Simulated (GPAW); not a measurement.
# Collinear magnetic orders of VAu4 with GPAW

Aim: find out whether VAu4 carries moments, and which collinear order costs least.

Calculated with GPAW 26.7.0; PBE; plane waves with GPAW's PAW setups, scalar-relativistic.

Most raw output is cut from this account.

## 1. The starting structure

The structure is tetragonal, space group I4/m (No. 87). The conventional cell has a = 6.491 Å, b = 6.491 Å, c = 4.030 Å, α = 90.00°, β = 90.00°, γ = 90.00°. Nearest to V lie 12 Au at 2.86 to 2.90 Å. Au has 9 Au at 2.83 to 2.98 Å and 3 V at 2.86 to 2.90 Å nearest. Farther neighbours are not listed.

The cell comes from a database of computed structures and need not be the stable phase.

## 2. Start 1: ferro +

Parallel moments need no larger cell; this start tests for a ferromagnetic state only.

File order1.py:

```python
import json
import numpy as np
from ase import Atoms
from ase.parallel import paropen, parprint
from gpaw import GPAW

atoms = Atoms(['V', 'Au', 'Au', 'Au', 'Au'],
    cell=[[-3.24552517, 3.24552517, 2.01502802],
         [3.24552517, -3.24552517, 2.01502802],
         [3.24552517, 3.24552517, -2.01502802]],
    scaled_positions=[[0.0, 0.0, 0.0],
         [0.60341642, 0.20474355, 0.80815997],
         [0.39658358, 0.79525645, 0.19184003],
         [0.20474355, 0.39658358, 0.60132713],
         [0.79525645, 0.60341642, 0.39867287]],
    pbc=True,
    magmoms=[1.5, 0.0, 0.0, 0.0, 0.0])
atoms.calc = GPAW(mode={'name': 'pw', 'ecut': 550},
    xc='PBE',
    kpts={'size': (10, 10, 10), 'gamma': True},
    occupations={'name': 'fermi-dirac', 'width': 0.05},
    convergence={'density': 1e-05, 'energy': 1e-05},
    maxiter=200,
    symmetry={'tolerance': 1e-4},
    txt='order1.txt')
e = atoms.get_potential_energy(force_consistent=True)
res = {'free_energy': e, 'energy_sigma0': atoms.get_potential_energy(), 'fermi_energy': atoms.calc.get_fermi_level()}
res['moments'] = atoms.get_magnetic_moments().tolist()
res['total'] = atoms.get_magnetic_moment()
parprint('site moments (muB):', np.round(res['moments'], 3))
parprint(f"total moment: {res['total']:.3f} muB")
parprint(f'free energy: {e:.6f} eV')
atoms.calc.write('order1.gpw')
with paropen('results.json', 'w') as f:
    json.dump(res, f)
```

The run is started by

```
> OMP_NUM_THREADS=1 mpirun -n 4 gpaw python order1.py > order1.log
```

Elapsed: 3.2 min, on 4 MPI ranks of Arm Neoverse V2, shared host; peak memory 1.4 GiB.

Spin moment in the augmentation sphere by atom:

```csv
atom,spin moment in the augmentation sphere (μB)
V1,1.79
Au2,-0.01
Au3,-0.01
Au4,-0.01
Au5,-0.01
```

Read from the output:

* magnetization: 1.963 μB
* final state: ferromagnetic

After 16 cycles the largest moment stands at 1.79 μB.

## 3. Order 2, typed as antiferro q=(0,0,1/2) +-

Reversing part of the moments tests the sign of the couplings between them.

The cell is doubled to 10 atoms to hold this order. Its mesh is chosen so that both cells sample the same points.

File order2.py:

```python
import json
import numpy as np
from ase import Atoms
from ase.parallel import paropen, parprint
from gpaw import GPAW

atoms = Atoms(['V', 'V', 'Au', 'Au', 'Au', 'Au', 'Au', 'Au', 'Au', 'Au'],
    cell=[[-3.24552517, 3.24552517, 2.01502802],
         [3.24552517, -3.24552517, 2.01502802],
         [6.49105035, 6.49105035, -4.03005604]],
    scaled_positions=[[0.0, 0.0, 0.0],
         [0.0, 0.0, 0.5],
         [0.60341642, 0.20474355, 0.40407998],
         [0.60341642, 0.20474355, 0.90407998],
         [0.39658358, 0.79525645, 0.09592002],
         [0.39658358, 0.79525645, 0.59592002],
         [0.20474355, 0.39658358, 0.30066357],
         [0.20474355, 0.39658358, 0.80066356],
         [0.79525645, 0.60341642, 0.19933644],
         [0.79525645, 0.60341642, 0.69933644]],
    pbc=True,
    magmoms=[1.5, -1.5, 0.0, 0.0, 0.0, 0.0, 0.0, 0.0, 0.0, 0.0])
atoms.calc = GPAW(mode={'name': 'pw', 'ecut': 550},
    xc='PBE',
    kpts={'size': (10, 10, 5), 'gamma': True},
    occupations={'name': 'fermi-dirac', 'width': 0.05},
    convergence={'density': 1e-05, 'energy': 1e-05},
    maxiter=200,
    symmetry={'tolerance': 1e-4},
    txt='order2.txt')
e = atoms.get_potential_energy(force_consistent=True)
res = {'free_energy': e, 'energy_sigma0': atoms.get_potential_energy(), 'fermi_energy': atoms.calc.get_fermi_level()}
res['moments'] = atoms.get_magnetic_moments().tolist()
res['total'] = atoms.get_magnetic_moment()
parprint('site moments (muB):', np.round(res['moments'], 3))
parprint(f"total moment: {res['total']:.3f} muB")
parprint(f'free energy: {e:.6f} eV')
atoms.calc.write('order2.gpw')
with paropen('results.json', 'w') as f:
    json.dump(res, f)
```

The run is started by

```
> OMP_NUM_THREADS=1 mpirun -n 4 gpaw python order2.py > order2.log
```

The job ended after 30 min (4 MPI ranks; peak memory 4.5 GiB).

Spin moment in the augmentation sphere by atom:

```csv
atom,spin moment in the augmentation sphere (μB)
V1,2.01
V2,-2.01
Au3,-0.02
Au4,0.02
Au5,0.02
Au6,-0.02
Au7,0.00
Au8,0.00
Au9,0.00
Au10,0.00
```

This step gave:

```
magnetization : 0 μB
final state   : antiferromagnetic
```

It lies 52.0 meV a seeded atom under the first start, and its largest moment is 2.01 μB against 1.79 μB.

## 4. Order 3, typed as no spin polarisation

A run without seeds gives the energy of the state without moments.

File nospin.py:

```python
import json
import numpy as np
from ase import Atoms
from ase.parallel import paropen, parprint
from gpaw import GPAW

atoms = Atoms(['V', 'Au', 'Au', 'Au', 'Au'],
    cell=[[-3.24552517, 3.24552517, 2.01502802],
         [3.24552517, -3.24552517, 2.01502802],
         [3.24552517, 3.24552517, -2.01502802]],
    scaled_positions=[[0.0, 0.0, 0.0],
         [0.60341642, 0.20474355, 0.80815997],
         [0.39658358, 0.79525645, 0.19184003],
         [0.20474355, 0.39658358, 0.60132713],
         [0.79525645, 0.60341642, 0.39867287]],
    pbc=True)
atoms.calc = GPAW(mode={'name': 'pw', 'ecut': 550},
    xc='PBE',
    kpts={'size': (10, 10, 10), 'gamma': True},
    occupations={'name': 'fermi-dirac', 'width': 0.05},
    convergence={'density': 1e-05, 'energy': 1e-05},
    maxiter=200,
    symmetry={'tolerance': 1e-4},
    txt='nospin.txt')
e = atoms.get_potential_energy(force_consistent=True)
res = {'free_energy': e, 'energy_sigma0': atoms.get_potential_energy(), 'fermi_energy': atoms.calc.get_fermi_level()}
parprint(f'free energy: {e:.6f} eV')
atoms.calc.write('nospin.gpw')
with paropen('results.json', 'w') as f:
    json.dump(res, f)
```

The run is started by

```
> OMP_NUM_THREADS=1 mpirun -n 4 gpaw python nospin.py > nospin.log
```

Run time: 77 s. Hardware: 4 MPI ranks; peak memory 1.1 GiB; 5.1 min of CPU time.

This step gave:

- final state: non-magnetic (no spin polarisation)

It lies 316 meV a seeded atom over the first start.

## 5. The states side by side

These are free energies at a smearing of 0.05 eV, so its entropy term is in the differences. They are divided by the number of seeded atoms, so that cells of unlike size compare. Wavevectors q in the names are fractions of the reciprocal vectors of the first run's cell.

Orders:

```csv
start,final state,typed order kept,energy over the lowest (meV a seeded atom),largest site moment (μB),net moment (μB a primitive cell),mesh matched,CPU time (s)
ferro +,ferromagnetic,yes,52.02,1.788,1.963,yes,758.7
"antiferro q=(0,0,1/2) +-",antiferromagnetic,yes,0,2.009,0,yes,7108
no spin polarisation,non-magnetic,-,367.7,0,0,yes,306.3
```

## 6. Outcome

* lowest state found: antiferromagnetic (typed antiferro q=(0,0,1/2) +-)
* largest site moment: 2.01 μB
* next state: ferromagnetic, 52.0 meV a seeded atom higher
* energy gained by spin polarisation: 368 meV a seeded atom

**Reading.** The lowest state found is antiferromagnetic, reached from the start antiferro q=(0,0,1/2) +-, with moments up to 2.01 μB. The next state costs 52 meV a seeded atom. Forming the largest moments gains far more than ordering them, so they should outlast the ordering temperature. This is the lowest of 3 finished starts, no proof of the ground state.

[Logs and program files are shortened in this print: banners, set-up blocks, solver, clock and traceback lines can be left out without a mark of their own.]

[Logs are printed without paths, hosts, clocks, repeated set-up lines and the standing remarks that a program may print on its own settings, such as how far it seeks lower states.]

[Hosts, paths, dates, database ids (printed as entryN), source tags and the programs' standing remarks are cut or masked in the printed files.]

[Where a cell is said to come from a database of computed structures, the database is the Materials Project.]
